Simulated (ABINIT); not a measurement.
**Te2W (P6_3/mmc): G0W0 in ABINIT against the exchange cutoff**

Aim: move the exchange cutoff of a G0W0 run on Te2W (P6_3/mmc) over a wide range.

Calculated with ABINIT 10.8.3; PBEsol and many-body steps on it, plane waves.

**1. The starting structure**

The structure is hexagonal, space group P6_3/mmc (No. 194). The conventional cell has a = 3.562 Å, b = 3.562 Å, c = 14.847 Å, α = 90.00°, β = 90.00°, γ = 120.00°. Te has 3 W at 2.73 Å nearest. W has 6 Te at 2.73 Å nearest. Farther neighbours and most contacts between anions are not listed.

The cell and positions are those that the Materials Project relaxed with its own functionals (PBE, PBE+U or r2SCAN), kept fixed. Spin-orbit coupling is left out unless a step names it.

**2. Screening, 3×3×1 mesh, 139 bands, screening to 106.1 eV**

This step: ABINIT 10.8.3; RPA screening on PBEsol, plane waves, norm-conserving pseudopotentials.

The RPA dielectric matrix is built and inverted for each q.

Input file run.abi:

```
acell 3*1.0 Angstrom
rprim 
  3.561546647824 -0.000000000006 0.000000000000
  -1.780773323907 3.084389873782 0.000000000000
  0.000000000000 0.000000000000 14.847225700000
ntypat 2
znucl 52 74
natom 6
typat 1 1 1 1 2 2
xred 
  0.333333333333 0.666666666667 0.870815100000
  0.666666666667 0.333333333333 0.129184900000
  0.666666666667 0.333333333333 0.370815100000
  0.333333333333 0.666666666667 0.629184900000
  0.333333333333 0.666666666667 0.250000000000
  0.666666666667 0.333333333333 0.750000000000
pp_dirpath "pseudos"
pseudos "Te.upf, W.upf"
ecut 34
ngkpt 3 3 1
nshiftk 1
shiftk 0 0 0
kptopt 1
chksymbreak 0
istwfk *1
occopt 1
irdwfk 1
optdriver 3
nband 139
ecuteps 3.9
inclvkb 2
awtr 1
symchi 1
indata_prefix "in"
outdata_prefix "out"
tmpdata_prefix "tmp"
```

Started as:

```sh
OMP_NUM_THREADS=1 mpirun -n 4 abinit run.abi > log
```

The log of the run:

```text
.Version 10.8.3 of ABINIT. v10.8.2 released Aug 2026.

 Symmetries : space group P6_3/m m c (#194); Bravais hP (primitive hexag.)
[... echo of the input left out ...]
== DATASET  1 ==================================================================
-   mpi_nproc: 4, omp_nthreads: 1 (-1 if OMP is not activated)

--- !DatasetInfo
iteration_state: {dtset: 1, }
dimensions: {natom: 6, nkpt: 3, mband: 139, nsppol: 1, nspinor: 1, nspden: 1, mpw: 10443, }
cutoff_energies: {ecut:  34.0, pawecutdg:  -1.0, }
electrons: {nelect:   9.20000000E+01, charge:   0.00000000E+00, occopt:   1.00000000E+00, tsmear:   1.00000000E-02, }

 SCREENING: Calculation of the susceptibility and dielectric matrices

 Based on a program developped by R.W. Godby, V. Olevano, G. Onida, and L. Reining.
 Incorporated in ABINIT by V. Olevano, G.-M. Rignanese, and M. Torrent.
.Using double precision arithmetic ; gwpc =  8

[... cell and pseudopotentials left out ...]
--------------------------------------------------------------------------------

 ==== K-mesh for the wavefunctions ====
 Number of points in the irreducible wedge :     3
[... list of points left out ...]
 Together with 24 symmetry operations and time-reversal symmetry
 yields     9 points in the full Brillouin Zone.

 ==== Q-mesh for the screening function ====
 Number of points in the irreducible wedge :     3
[... list of points left out ...]
 Together with 24 symmetry operations and time-reversal symmetry
 yields     9 points in the full Brillouin Zone.

 setmesh: FFT mesh size selected  =    24x   24x  100
          total number of points  =        57600

 vcoul_init : cutoff-mode = AUXILIARY_FUNCTION
 q-points for optical limit:   1
     1)      0.000010    0.000020    0.000030

- screening: taking advantage of time-reversal symmetry
- Maximum band index for partially occupied states nbvw = 46
- Remaining bands to be divided among processors   nbcw = 93
- Number of bands treated by each node ~23

 Number of electrons calculated from density =   92.0000; Expected =   92.0000
 average of density, n =  0.083587
 r_s =    1.4188
 omega_plasma =   27.8885 [eV]

 calculating chi0 at frequencies [eV] :
  1    0.000000E+00    0.000000E+00
  2    0.000000E+00    2.788846E+01

--------------------------------------------------------------------------------
  q-point number  1        q = ( 0.000000, 0.000000, 0.000000) [r.l.u.]
--------------------------------------------------------------------------------
[... chi0 elements left out ...]
 For q-point:  0.000010 0.000020 0.000030
  dielectric constant =  27.6211
  dielectric constant without local fields =  32.0294

  Average fulfillment of the sum rule on Im[epsilon] for q-point    1 :     59.87  [%]
[... wings left out ...]
  q-point number  2        q = ( 0.333333, 0.000000, 0.000000) [r.l.u.]
--------------------------------------------------------------------------------
[... chi0 elements left out ...]
  Average fulfillment of the sum rule on Im[epsilon] for q-point    2 :     54.65  [%]

 [... 1 further q-points ...]
```

Elapsed: 65 s, on 4 MPI ranks of Arm Neoverse V1, shared host; peak memory 1.7 GiB; 4.3 min of CPU time.

This step gave:

```
ε∞ with local fields, on this mesh, along the program's q direction : 27.62
the same without local fields                                       : 32.03
plasma frequency                                                    : 27.89 eV
plane waves in the screening matrix                                 : 367
```

Local fields lower ε∞ by 14 %. On a Γ-centred mesh this coarse the value itself is usually too large, while a short band sum pulls it down.

**3. 3.4 Ha**

This step: G0W0 on PBEsol, plane waves, norm-conserving pseudopotentials.

run.abi, as its differences from that of step 2:

```diff
@@ -27,8 +27,17 @@
 irdwfk 1
-optdriver 3
+optdriver 4
 nband 139
+gwcalctyp 0
+ecutsigx 3.4
+symsigma 1
+nkptgw 2
+kptgw 
+  0.3333333333 0.3333333333 0.0000000000
+  0.0000000000 0.0000000000 0.0000000000
+bdgw 
+  45 48
+  45 48
 ecuteps 3.9
-inclvkb 2
-awtr 1
-symchi 1
+irdscr 1
+ppmodel 1
 indata_prefix "in"
```

The log of the run:

```text
.Version 10.8.3 of ABINIT. v10.8.2 released Aug 2026.

 Symmetries : space group P6_3/m m c (#194); Bravais hP (primitive hexag.)
[... echo of the input left out ...]
== DATASET  1 ==================================================================
-   mpi_nproc: 4, omp_nthreads: 1 (-1 if OMP is not activated)

--- !DatasetInfo
iteration_state: {dtset: 1, }
dimensions: {natom: 6, nkpt: 3, mband: 139, nsppol: 1, nspinor: 1, nspden: 1, mpw: 10443, }
cutoff_energies: {ecut:  34.0, pawecutdg:  -1.0, }
electrons: {nelect:   9.20000000E+01, charge:   0.00000000E+00, occopt:   1.00000000E+00, tsmear:   1.00000000E-02, }

 SIGMA: Calculation of the GW corrections

 Based on a program developped by R.W. Godby, V. Olevano, G. Onida, and L. Reining.
 Incorporated in ABINIT by V. Olevano, G.-M. Rignanese, and M. Torrent.
.Using double precision arithmetic ; gwpc =  8

[... cell and pseudopotentials left out ...]
--------------------------------------------------------------------------------

 ==== K-mesh for the wavefunctions ====
 Number of points in the irreducible wedge :     3
[... list of points left out ...]
 Together with 24 symmetry operations and time-reversal symmetry
 yields     9 points in the full Brillouin Zone.

 ==== Q-mesh for screening function ====
 Number of points in the irreducible wedge :     3
[... list of points left out ...]
 Together with 24 symmetry operations and time-reversal symmetry
 yields     9 points in the full Brillouin Zone.

 vcoul_init : cutoff-mode = AUXILIARY_FUNCTION
 q-points for optical limit:   1
     1)      0.000010    0.000020    0.000030
 setmesh: FFT mesh size selected  =    24x   24x  100
          total number of points  =        57600

 Number of electrons calculated from density =   92.0000; Expected =   92.0000
 average of density, n =  0.083587
 r_s =    1.4188
 omega_plasma =   27.8885 [eV]

 === KS Band Gaps ===
  >>>> For spin  1
   Minimum direct gap =   0.9397 [eV], located at k-point      :   0.3333  0.3333  0.0000
   Fundamental gap    =   0.9397 [eV], Top of valence bands at :   0.3333  0.3333  0.0000
                                       Bottom of conduction at :   0.3333  0.3333  0.0000
 SIGMA fundamental parameters:
 PLASMON POLE MODEL  1
 number of plane-waves for SigmaX                  329
 number of plane-waves for SigmaC and W            329
 number of plane-waves for wavefunctions         10399
 number of bands                                   139
 number of independent spin polarizations            1
 number of spinorial components                      1
 number of k-points in IBZ                           3
 number of q-points in IBZ                           3
 number of symmetry operations                      24
 number of k-points in BZ                            9
 number of q-points in BZ                            9
 number of frequencies for dSigma/dE                 9
 frequency step for dSigma/dE [eV]                0.25
 number of omega for Sigma on real axis              0
 max omega for Sigma on real axis  [eV]           0.00
 zcut for avoiding poles [eV]                     0.10

 EPSILON^-1 parameters (SCR file):
 dimension of the eps^-1 matrix on file            367
 dimension of the eps^-1 matrix used               329
 number of plane-waves for wavefunctions         10399
 number of bands                                   139
 number of q-points in IBZ                           3
 number of frequencies                               2
 number of real frequencies                          1
 number of imag frequencies                          1

 matrix elements of self-energy operator (all in [eV])

 Perturbative Calculation

--- !SelfEnergy_ee
iteration_state: {dtset: 1, }
kpoint     : [   0.333,    0.333,    0.000, ]
spin       : 1
KS_gap     :    0.940
QP_gap     :    1.712
Delta_QP_KS:    0.772
data: !SigmaeeData |
     Band     E0 <VxcDFT>   SigX SigC(E0)      Z dSigC/dE  Sig(E)    E-E0       E
       45   7.168 -14.377 -13.988   1.496   0.777  -0.287 -12.912   1.464   8.633
       46   7.323 -14.879 -14.363   1.506   0.776  -0.288 -13.310   1.569   8.892
       47   8.263 -15.555  -8.922  -3.601   0.772  -0.295 -13.213   2.341  10.604
       48   8.263 -15.555  -8.922  -3.601   0.772  -0.295 -13.213   2.341  10.604

--- !SelfEnergy_ee
iteration_state: {dtset: 1, }
kpoint     : [   0.000,    0.000,    0.000, ]
spin       : 1
KS_gap     :    3.023
QP_gap     :    2.630
Delta_QP_KS:   -0.393
data: !SigmaeeData |
     Band     E0 <VxcDFT>   SigX SigC(E0)      Z dSigC/dE  Sig(E)    E-E0       E
       45   6.478 -13.801 -13.384   1.314   0.780  -0.283 -12.452   1.349   7.827
       46   7.254 -15.013 -14.090   1.133   0.779  -0.284 -13.411   1.602   8.855
       47  10.277 -13.982  -9.344  -3.115   0.793  -0.260 -12.773   1.209  11.486
       48  10.277 -13.982  -9.344  -3.115   0.793  -0.260 -12.773   1.209  11.486

== END DATASET(S) ==============================================================
================================================================================

 -outvars: echo values of variables after computation  --------
           etotal      0.0000000000E+00
            nband         139
             nkpt           3
          spgroup         194
 [... the other variables as echoed above ...]

 Calculation completed.
```

Elapsed: 12 s, on 4 MPI ranks; peak memory 1 GiB; 48 s of CPU time.

This step gave:

- G0W0 gap on the points computed: 1.712 eV
- starting gap on the mesh: 0.9396 eV
- k of the valence top: 0.3333, 0.3333, 0
- k of the conduction bottom: 0.3333, 0.3333, 0
- Z at the valence top: 0.776
- Z at the conduction bottom: 0.772
- least direct G0W0 gap on the computed points: 1.712 eV

**4. 6.8 Ha**

run.abi, as its differences from that of step 3:

```diff
@@ -30,3 +30,3 @@
 gwcalctyp 0
-ecutsigx 3.4
+ecutsigx 6.8
 symsigma 1
```

The log of the run:

```text
.Version 10.8.3 of ABINIT. v10.8.2 released Aug 2026.

 Symmetries : space group P6_3/m m c (#194); Bravais hP (primitive hexag.)
[... echo of the input left out ...]
== DATASET  1 ==================================================================
-   mpi_nproc: 4, omp_nthreads: 1 (-1 if OMP is not activated)

--- !DatasetInfo
iteration_state: {dtset: 1, }
dimensions: {natom: 6, nkpt: 3, mband: 139, nsppol: 1, nspinor: 1, nspden: 1, mpw: 10443, }
cutoff_energies: {ecut:  34.0, pawecutdg:  -1.0, }
electrons: {nelect:   9.20000000E+01, charge:   0.00000000E+00, occopt:   1.00000000E+00, tsmear:   1.00000000E-02, }

 SIGMA: Calculation of the GW corrections

 Based on a program developped by R.W. Godby, V. Olevano, G. Onida, and L. Reining.
 Incorporated in ABINIT by V. Olevano, G.-M. Rignanese, and M. Torrent.
.Using double precision arithmetic ; gwpc =  8

[... cell and pseudopotentials left out ...]
--------------------------------------------------------------------------------

 ==== K-mesh for the wavefunctions ====
 Number of points in the irreducible wedge :     3
[... list of points left out ...]
 Together with 24 symmetry operations and time-reversal symmetry
 yields     9 points in the full Brillouin Zone.

 ==== Q-mesh for screening function ====
 Number of points in the irreducible wedge :     3
[... list of points left out ...]
 Together with 24 symmetry operations and time-reversal symmetry
 yields     9 points in the full Brillouin Zone.

 vcoul_init : cutoff-mode = AUXILIARY_FUNCTION
 q-points for optical limit:   1
     1)      0.000010    0.000020    0.000030
 setmesh: FFT mesh size selected  =    24x   24x  108
          total number of points  =        62208

 Number of electrons calculated from density =   92.0000; Expected =   92.0000
[...]
number of omega for Sigma on real axis              0
 max omega for Sigma on real axis  [eV]           0.00
 zcut for avoiding poles [eV]                     0.10

 EPSILON^-1 parameters (SCR file):
 dimension of the eps^-1 matrix on file            367
 dimension of the eps^-1 matrix used               367
 number of plane-waves for wavefunctions         10399
 number of bands                                   139
 number of q-points in IBZ                           3
 number of frequencies                               2
 number of real frequencies                          1
 number of imag frequencies                          1

 matrix elements of self-energy operator (all in [eV])

 Perturbative Calculation

--- !SelfEnergy_ee
iteration_state: {dtset: 1, }
kpoint     : [   0.333,    0.333,    0.000, ]
spin       : 1
KS_gap     :    0.940
QP_gap     :    1.606
Delta_QP_KS:    0.666
data: !SigmaeeData |
     Band     E0 <VxcDFT>   SigX SigC(E0)      Z dSigC/dE  Sig(E)    E-E0       E
       45   7.168 -14.377 -14.952   1.493   0.777  -0.287 -13.664   0.713   7.881
       46   7.323 -14.879 -15.389   1.503   0.776  -0.289 -14.108   0.770   8.093
       47   8.263 -15.555 -10.098  -3.596   0.772  -0.296 -14.118   1.436   9.699
[...]
--- !SelfEnergy_ee
iteration_state: {dtset: 1, }
kpoint     : [   0.000,    0.000,    0.000, ]
spin       : 1
KS_gap     :    3.023
QP_gap     :    2.867
Delta_QP_KS:   -0.156
data: !SigmaeeData |
     Band     E0 <VxcDFT>   SigX SigC(E0)      Z dSigC/dE  Sig(E)    E-E0       E
[...]
47  10.277 -13.982 -10.070  -3.113   0.793  -0.260 -13.348   0.634  10.911
       48  10.277 -13.982 -10.070  -3.113   0.793  -0.260 -13.348   0.634  10.911

== END DATASET(S) ==============================================================
================================================================================

 -outvars: echo values of variables after computation  --------
           etotal      0.0000000000E+00
            nband         139
             nkpt           3
          spgroup         194
 [... the other variables as echoed above ...]

 Calculation completed.
```

It took 13 s on 4 MPI ranks; peak memory 1 GiB.

This step gave:

```yaml
g0w0_gap_on_the_points_computed: 1.606 eV
starting_gap_on_the_mesh: 0.9396 eV
k_of_the_valence_top: 0.3333, 0.3333, 0
k_of_the_conduction_bottom: 0.3333, 0.3333, 0
z_at_the_valence_top: 0.776
z_at_the_conduction_bottom: 0.772
least_direct_g0w0_gap_on_the_computed_points: 1.606 eV
```

(Part 1 of 2 ends here.)

[Paths, hosts, dates, memory and timing lines, banners, echoed tables and standing remarks are left out of the program output.]

[Logs are printed without paths, hosts, clocks, repeated set-up lines and the standing remarks that a program may print on its own settings, such as how far it seeks lower states.]

[Runs of the session that timed out or met a known fault of the program may be left out.]

[Hosts, paths, dates, database ids (printed as entryN), source tags and the programs' standing remarks are cut or masked in the printed files.]

[G0W0 gaps are taken among the corrected bands and points alone; a level outside them can change the order at an edge.]

[Where the unnamed code stands beside ABINIT at settings called matched, ABINIT's density can come from a denser mesh and the files from another edition; pairs whose starting gaps differed by over 0.03 eV were left out, so agreement reads better than it is.]
